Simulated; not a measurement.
# Charge state +1 of Na_i (void) in SrO (Fm-3m), part 2 of 2

Aim: the structure, spin and electronic states of Na_i (void) in SrO (Fm-3m) with charge +1. The model is a cell of 54 host atoms with 1 Na put in.

Plane-wave PAW DFT, r2SCAN; relaxation and single points of a defect supercell at fixed charge in a uniform background.

So far: Set-up; Relaxation, r2SCAN.

## 3. Single point

Level of this step: plane-wave PAW DFT, r2SCAN; single point of a charged defect supercell on the structure relaxed with r2SCAN; PAW set soft_1.

The relaxed structure is kept and the sampling changed to a 2×2×2 shifted mesh. This run also reports how far each state near the gap is spread.

The sampling is now a 2×2×2 shifted mesh.

The input, qp1.point/input.yaml:

```yaml
crystal:
  checkpoint: "../qp1.relax.run"
  host: checkpoint
total_charge: 1
basis:
  ecutwfc: 500
  xc_grid: 2
hamiltonian:
  xc: r2scan
  pseudopotentials: { kind: paw, paw: { folder: soft_1 } }
kpoints:
  mp_grid: { grid: [2, 2, 2], shift: [0.5, 0.5, 0.5] }
scf:
  occupations: { method: fermi_dirac, width: 0.01 }
  max_iter: 60
output:
  forces: true
  eigenvalues: true
  charged_corrections:
    epsilon: 3.86
    static_epsilon: 21.43
    defect_position: [0.25, 0.25, 0.916667]
  eigenstates: { localisation: true }
  populations: true
  band_densities: [{ bands: [v1, v1] }, { bands: [c1, c1] }]
  write_density: true
  write_potential: true
  volumetric_format: npy
  elf: true
checkpoint:
  read: "../qp1.relax.run"
  write: "../qp1.point.run"
  compress: false
  write_wavefunctions: false
  write_every: 100000
```

Command:

```sh
> dft run input.yaml --threads 4 --pin off --max-ram 7536MiB --backend cpu --events-out ev --progress --plain --runs-dir out
```

Numbers of over 12 decimals in the logs are rounded to 6 here.

Log:

```text
[...]
crystal.checkpoint: the structure is that of <dir>, a `relax` run, at its step 5: its result, under r2scan at a charge of 1 e; 55 atoms read, 0 with a starting moment; crystal.structure_sha256 for this input is
[...]
Crystal: 55 atoms, lattice volume = 927.516 Å³
Basis set: ecut = 500 eV, 23505 PW (Γ), exchange–correlation on 160×160×160 points (8 copies of the dense FFT grid, shifted against one another)
Bands: 275, of which v1, the nominal top of the filled ones, is band 220 counted from 1 (219 counted from 0)
Symmetry: 1 space group operations
[...]
k-points: 4 of 8 (time reversal used)
[...]
Stability of the state it starts from, as read at its close in the unpolarized treatment: not read negative (Ritz values of 1 − χ₀K, real part plus size of imaginary part, from 1.0 to 1.6, by its mixing steps under no symmetry)
[...]
SCF iter   1: F=—  HF=-112927.048224 eV  |F-HF|=—  |Δ(HF+E_count)|=         —  Δρ=5.34e-4  dr2=2.81e-3  dr2_τ=1.49e-4  ethr=2.72e-7  ⟨swp⟩=10.5  Hψ=10583  notcnv=0  defer=18
eigensolver tolerance schedule calibrated: the retry pair's looser diagonalisation under-reported the residual by θ = 0.57 (0.14/decade); [...]
[...]
SCF iter   2: F=—  HF=-112927.047673 eV  |F-HF|=—  |Δ(HF+E_count)|=   5.51e-4  Δρ=2.61e-4  dr2=2.91e-4  dr2_τ=1.14e-4  ethr=2.72e-7  ⟨swp⟩=2.0  Hψ=2037  notcnv=0  defer=23
[...]
SCF iter   6: F=-112927.049367 eV  HF=-112927.049367 eV  |F-HF|=2.28e-8  |Δ(HF+E_count)|=   7.55e-8  Δρ=2.53e-6  dr2=4.27e-8  dr2_τ=7.51e-9  ethr=1.13e-11  ⟨swp⟩=20.2  Hψ=10804  notcnv=0
SCF 1 converged in 6 iterations: F = -112927.049367 eV  dr2 = 4.27e-8
[...]
SCF converged after 6 iterations
Free energy (F): -112927.049367 eV
[...]
Internal energy: -112927.049367 eV  (E = F + TS)
E sigma→0 (E₀):  -112927.049367 eV
Fermi energy:    9.626388 eV
[...]
--- Forces (eV/Å), atoms counted from 1 ---
  atom   1  Sr    -0.00760943    -0.00754874     0.00595645
  atom   2  O     -0.00232536    -0.00181713    -0.00559812
  [... 2 atoms left out ...]
  atom   5  Sr     0.00800788     0.00725838     0.00793484
  [... 2 atoms left out ...]
  atom   8  O      0.00204903    -0.00341205    -0.00294584
  [... 2 atoms left out ...]
  atom  11  Sr    -0.00552386     0.00415035    -0.00612776
  [... 8 atoms left out ...]
  atom  20  O     -0.00493355     0.00386628    -0.00482885
  [... 2 atoms left out ...]
  atom  23  Sr     0.00481222    -0.00711880    -0.00661145
  [... 2 atoms left out ...]
  atom  26  O      0.00764694     0.00651963     0.00795035
  [... 2 atoms left out ...]
  atom  29  Sr     0.00029681    -0.00000173    -0.00142354
  atom  30  O     -0.00394158    -0.00354657     0.00265706
  [... 24 atoms left out ...]
  atom  55  Na    -0.00330242    -0.00306609    -0.00611925
  max |Σ_I F_I| component: 1.51e-2 eV/Å
--- Charged-cell corrections in eV (Makov–Payne, q = +1.000 e, ε = 3.860 of the electrons, 21.430 with the ions) ---
[...]
E_corr1          = +0.552417  (monopole, q²α_M/2εL)
  F Makov-Payne    = n/a  (the rows are of the electrons' constant alone; dft place-levels tells what screens the charge)
[...]
--- Band table (eV) ---
[...]
[... further k-points left out ...]
--- Löwdin populations: 55 sites ---
  site symbol       q [e]
     0     Sr      8.2944
     1      O      7.3758
  [... 2 atoms left out ...]
     4     Sr      8.2941
  [... 2 atoms left out ...]
     7      O      7.3697
  [... 2 atoms left out ...]
    10     Sr      8.2944
  [... 8 atoms left out ...]
    19      O      7.3697
  [... 2 atoms left out ...]
    22     Sr      8.2944
  [... 2 atoms left out ...]
    25      O      7.3697
  [... 2 atoms left out ...]
    28     Sr      8.3298
    29      O      7.3697
  [... 24 atoms left out ...]
    54     Na      8.3310
  spilling = 0.017800 (of n_electrons = 440.000000)
--- Band densities, each state counted as filled ---
  window                                       electrons  max residual (eV)  cut levels
  bands: [v1, v1]                               2.000000             1.4e-9           1
  bands: [c1, c1]                               2.000000             1.1e-4           1
```

It took 1.8 min on 4 threads of Arm Neoverse V2, shared host; peak memory 5.7 GiB; 7.1 min of CPU time.

Reading the cycles: dr2 is the Hartree energy of the density residual (eV), the measure of convergence; HF is the Harris–Foulkes estimate of the energy, which meets the free energy F at convergence.

Under r2SCAN at a 2×2×2 shifted mesh the largest force component on this structure is 0.01 eV/Å.

States next to the filling edge at the first k-point, on the run's own zero (eigenstates.tsv). The participation number counts the atoms that a state is spread over, of 55; bands count from 0.

| spin | band | energy (eV) | occupation | participation | largest share on | share |
| --- | --- | --- | --- | --- | --- | --- |
| both | 214 | 7.475 | 2.00 | 21.3 | O6 | 0.12 |
| both | 215 | 7.475 | 2.00 | 16.4 | O16 | 0.09 |
| both | 216 | 7.517 | 2.00 | 18.4 | O6 | 0.15 |
| both | 217 | 7.517 | 2.00 | 18.4 | O6 | 0.15 |
| both | 218 | 7.563 | 2.00 | 26.3 | O16 | 0.07 |
| both | 219 | 7.563 | 2.00 | 26.2 | O40 | 0.07 |
| both | 220 | 11.914 | 0.00 | 49.1 | Sr1 | 0.03 |
| both | 221 | 11.915 | 0.00 | 49.1 | Sr23 | 0.03 |
| both | 222 | 11.977 | 0.00 | 47.7 | Sr3 | 0.03 |
| both | 223 | 12.391 | 0.00 | 48.4 | Sr1 | 0.04 |
| both | 224 | 12.391 | 0.00 | 48.4 | Sr11 | 0.03 |

Under r2SCAN at the first k-point of a 2×2×2 shifted mesh, the highest filled state is spread over 26 of 55 atoms, and the lowest empty one, 4.35 eV above it, is spread over 49 of 55 atoms.

Löwdin populations of the atoms near the centre, and their excess over far atoms of the same element, which can also hold differences between inequivalent host sites (the log counts sites from 0):

```csv
atom,distance from the centre (Å),electrons,excess
Na55,0.01,8.331,-
O26,2.19,7.370,-0.003
O30,2.20,7.370,-0.003
O20,2.20,7.370,-0.003
O8,2.20,7.370,-0.003
Sr23,2.50,8.294,-0.035
Sr11,2.51,8.294,-0.035
Sr1,2.51,8.294,-0.035
```

Smooth density of the highest filled band in the ac plane at fractional y = 0.250, through the centre, with atoms of Na within 0.45 Å of it.

Values in units of 1e-2 Å⁻³, 13 rows by 16 columns, each cell a mean:
```
0.1 0.2 0.1 0.0 0.0 0.2 0.7 0.3 0.1 0.0 0.0 0.4 0.4 0.1 0.0 0.0
0.0 0.0 0.0 0.0 0.0 0.0 0.0 0.1 0.0 0.0 0.0 0.0 0.1 0.0 0.0 0.0
0.0 0.0 0.0 0.0 0.1 0.1 0.0 0.0 0.0 0.1 0.1 0.0 0.0 0.0 0.0 0.1
0.2 0.1 0.0 0.0 0.1 0.7 0.7 0.1 0.0 0.1 0.3 0.4 0.1 0.0 0.0 0.1
0.1 0.2 0.0 0.0 0.0 0.2 0.7 0.3 0.0 0.0 0.0 0.3 0.3 0.0 0.0 0.0
0.0 0.0 0.0 0.0 0.0 0.0 0.0 0.1 0.0 0.0 0.0 0.0 0.1 0.0 0.0 0.0
0.0 0.0 0.0 0.0 0.1 0.1 0.0 0.1 0.0 0.1 0.1 0.0 0.1 0.0 0.0 0.1
0.4 0.1 0.0 0.0 0.4 1.0 0.4 0.0 0.0 0.1 0.7 0.8 0.1 0.0 0.0 0.3
0.4 0.3 0.1 0.0 0.1 0.7 1.0 0.2 0.0 0.0 0.3 1.2 0.5 0.0 0.0 0.1
0.0 0.1 0.1 0.0 0.0 0.0 0.2 0.2 0.0 0.0 0.0 0.1 0.1 0.0 0.0 0.0
0.0 0.0 0.0 0.0 0.1 0.0 0.0 0.0 0.0 0.0 0.0 0.0 0.0 0.0 0.0 0.0
0.4 0.1 0.0 0.1 0.4 0.7 0.2 0.1 0.0 0.2 0.5 0.3 0.0 0.1 0.0 0.3
1.1 0.5 0.0 0.0 0.2 1.4 1.4 0.2 0.0 0.0 0.6 1.3 0.4 0.0 0.0 0.3
```
Columns run along a (10.9 Å), rows up along c (10.9 Å). Atoms in or near the plane, at fractional coordinates: Na at (0.25, 0.92).

Smooth density of the lowest empty band in the ac plane at fractional y = 0.250, through the centre, with atoms of Na within 0.45 Å of it.

Values in units of 1e-3 Å⁻³, 13 rows by 16 columns, each cell a mean:
```
0.7 0.3 0.5 0.7 0.7 0.4 0.3 1.1 3.2 3.8 2.1 0.6 0.8 2.7 3.8 2.5
2.5 1.2 1.6 0.8 0.8 0.6 1.5 1.4 2.9 4.0 3.7 2.8 1.8 3.5 4.2 3.9
2.1 3.4 4.9 1.4 0.5 0.6 1.4 3.9 4.5 2.0 1.8 1.8 3.4 4.3 1.9 2.0
0.5 0.6 3.0 1.5 0.3 0.4 0.3 0.8 3.2 1.4 0.5 0.5 0.8 3.3 1.6 0.5
0.7 0.7 2.6 3.7 2.2 0.9 0.3 1.3 3.3 3.9 1.9 0.6 1.0 2.6 3.4 2.0
2.5 0.9 2.6 4.2 3.9 2.8 1.2 1.4 3.7 4.7 4.3 2.3 0.9 2.9 3.7 3.5
2.5 3.5 4.7 3.0 2.4 2.2 2.5 3.8 3.2 2.6 2.8 3.2 3.5 4.0 2.5 2.2
0.6 0.5 3.2 1.9 0.5 0.6 0.3 2.0 2.8 0.5 0.6 0.5 1.0 3.7 1.1 0.6
0.6 0.7 2.3 3.5 1.8 0.7 0.5 1.3 2.8 2.1 0.8 0.4 1.0 3.4 3.8 1.7
2.1 0.9 2.5 4.0 3.9 2.3 0.6 1.3 2.9 3.3 2.4 0.9 0.7 3.1 4.7 4.1
2.7 3.6 4.5 2.6 3.0 3.2 2.9 3.0 3.5 2.8 2.6 2.8 3.0 3.5 3.5 3.2
0.6 0.8 3.5 1.2 0.5 1.0 0.8 2.5 2.6 0.7 0.9 0.8 1.9 3.3 0.9 0.9
0.4 0.4 1.0 1.1 0.4 0.4 0.4 1.5 3.3 1.6 0.6 0.5 0.7 2.7 2.2 0.7
```
Columns run along a (10.9 Å), rows up along c (10.9 Å). Atoms in or near the plane, at fractional coordinates: Na at (0.25, 0.92).

ELF in the ac plane at fractional y = 0.250, through the centre, with atoms of Na within 0.45 Å of it. It is the smooth field of the valence electrons, not physical close to the nuclei.

Ten even steps from '_' (0.02) to '@' (0.85), each cell a mean:
```
**####**..::****==..==##%%##==..______::==**##**++::______..--
..::::::__::++======..::--::..____________..........__________
__..::::____--++++**--____..::..____________::====--..________
__--####**::__..----..__..++####++..________++%%@@@@**..______
..::**@@@@##::____......__++@@@@%%==..::--..::##@@@@@@==..::--
**::::**@@%%==..--**##**--..++%%%%++..--****::::**@@@@++..--**
@@%%==..==++--..::##@@@@##--..--++==..--##@@%%--..--++--..--##
@@@@%%==..______..**%%@@@@##--________--##@@@@%%==..______::##
**####**--________--++******==..______..==**##**++::______..==
..........____________........____________..........__________
__..--==--..__________..--====::____________::====--..________
__--##@@@@##--________..**@@@@%%==__________++%%@@%%**..______
::..++@@@@@@**....--::..--%%@@@@%%--__----..::##@@@@@@==..::==
##==..++@@@@##::..**##++..--%%@@%%==..==##**::::**@@@@++..--##
@@%%++..::++==....**@@@@##::..==++::..==%%@@%%--..--++--..--##
%%@@%%++..______..++%%@@@@##::________==##@@@@%%==..______::**
++++++++--________--++**##**==..______::==**##**++::______..--
__........____________........____________..........__________
__--++**++::__________..--====::____________::====--..________
__--##@@@@##--________..**@@@@%%==__________++%%@@%%**..______
::..--%%@@%%==....--::..--@@@@@@%%--__::--..::##@@@@@@++....--
##==..::++**--..::**##++..--%%@@%%==..==##**::::**@@@@**..::**
@@%%**::________--##@@%%**::::==++::..==%%@@##--..--++--..::##
@@@@%%**____..__..**%%@@@@**::________==##@@@@%%==..______::**
```
Columns run along a (10.9 Å), rows up along c (10.9 Å). Atoms in or near the plane, at fractional coordinates: Na at (0.25, 0.92).

From the caveats of place-levels on the r2SCAN run of this state at a 2×2×2 shifted mesh, each cut to its opening words:

- charge +1: how wide its charge is, is not read beside other atoms or cores, and a band state would take no correction

## 4. What came out

* charge: +1
* total moment: none, the run has no spin polarisation
* energy gained in the first finished relaxation of this state as set up: 3.18 eV, from the start as set up
* largest displacement from the places given at the start: 0.28 Å
* neighbours of Na55: O 2.20, O 2.20, O 2.20, O 2.20, Sr 2.51, Sr 2.51, Sr 2.51, Sr 2.51 Å
* highest filled state at the first k-point: spread over 26 of 55 atoms
* lowest empty state at the first k-point: 4.35 eV above it, spread over 49 of 55 atoms

At charge +1 the cell relaxes by 3.18 eV from its start (a figure that depends in part on that start) in its first finished relaxation; after the last one (r2SCAN) atoms stand up to 0.28 Å from the places given at the start; at the first k-point the highest filled state is spread over 26 of 55 atoms and the lowest empty one lies 4.35 eV above it. place-levels (r2SCAN) holds charge +1 at 0 μB, and puts (+1/0) at 3.83 eV (with band filling) above the valence top, with a gap of 3.80 eV. The energy fell by 3.182 eV from the randomly displaced start; against the sites as typed, Sr5 ends farthest off, by 0.28 Å, once the mean shift is taken out. Against a neutral run at the same places, place-levels reads the difference in charge as wide (3.88 Å where it is widest against the cell, wide from 1.55 Å); the carrier so read can be that of either run. Limits: r2SCAN makes the gap too small and tends to spread out bound carriers.

[Logs are printed without paths, hosts, clocks, repeated set-up lines and the standing remarks that a program may print on its own settings, such as how far it seeks lower states.]

[Hosts, paths, dates, database ids (printed as entryN), source tags and the programs' standing remarks are cut or masked in the printed files.]

[A defect's name tells the site on which it was built; relaxed atoms can leave that site.]

[For some hosts the program warned that the k-mesh of the response run may be too coarse for force constants and the static dielectric constant; such warnings are not shown here.]
